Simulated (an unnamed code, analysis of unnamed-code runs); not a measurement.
Computed results, one entry a study.

**Migration in BaH2 (Pnma): V_H hop (3.0 Å), charge +1**

The cell holds 47 atoms: 16 Ba and 31 H. Cell: a = 10.845 Å, b = 10.845 Å, c = 10.845 Å, α = 105.9°, β = 135.9°, γ = 90.4°. It derives from BaH2 (space group Pnma). Nearest the centre at fractional (0.500, 0.751, 0.751): H45 at 1.44 Å, Ba8 at 2.09 Å, Ba2 at 2.23 Å, H30 at 2.38 Å, H28 at 2.48 Å, H42 at 3.18 Å, H47 at 3.25 Å, H24 at 3.47 Å. The cell carries charge +1.

- method: plane-wave PAW DFT, LDA; relaxation of all atoms of a defect supercell at fixed charge in a uniform background (and 2 further levels or steps)
- program: unnamed code
- settings of one run: cutoff 420 eV, 1×1×1 k-mesh, hop length ideal 3.01011 Å
- cost: 5 runs, 5.5 min in all on 4 threads of Intel Xeon 6975P-C (Granite Rapids), shared host (the runs of this entry)
- notes: The cell carries charge +1 in a uniform background. One k-point samples the zone, so gaps and level spacings can miss the band edges. What this leaves open: one k-point off the zone centre stands for the whole zone; periodic copies of the defect are only 8.1 Å apart; spin–orbit coupling, which can matter with heavy atoms, is left out.
- barrier forward: 0.47 eV
- barrier backward: 0.47 eV
- end less start: 0.00 eV
- hop length: 2.87 Å
- band iterations, as the log counts them: 9

The top of the band lies 0.47 eV above the start and 0.47 eV above the end, which are alike in energy and neighbours. For hydrogen, zero-point energy and tunnelling change the rate much, so no rate follows from this barrier alone.

[Hosts, paths, dates, database ids (printed as entryN), source tags and the programs' standing remarks are cut or masked in the printed files.]
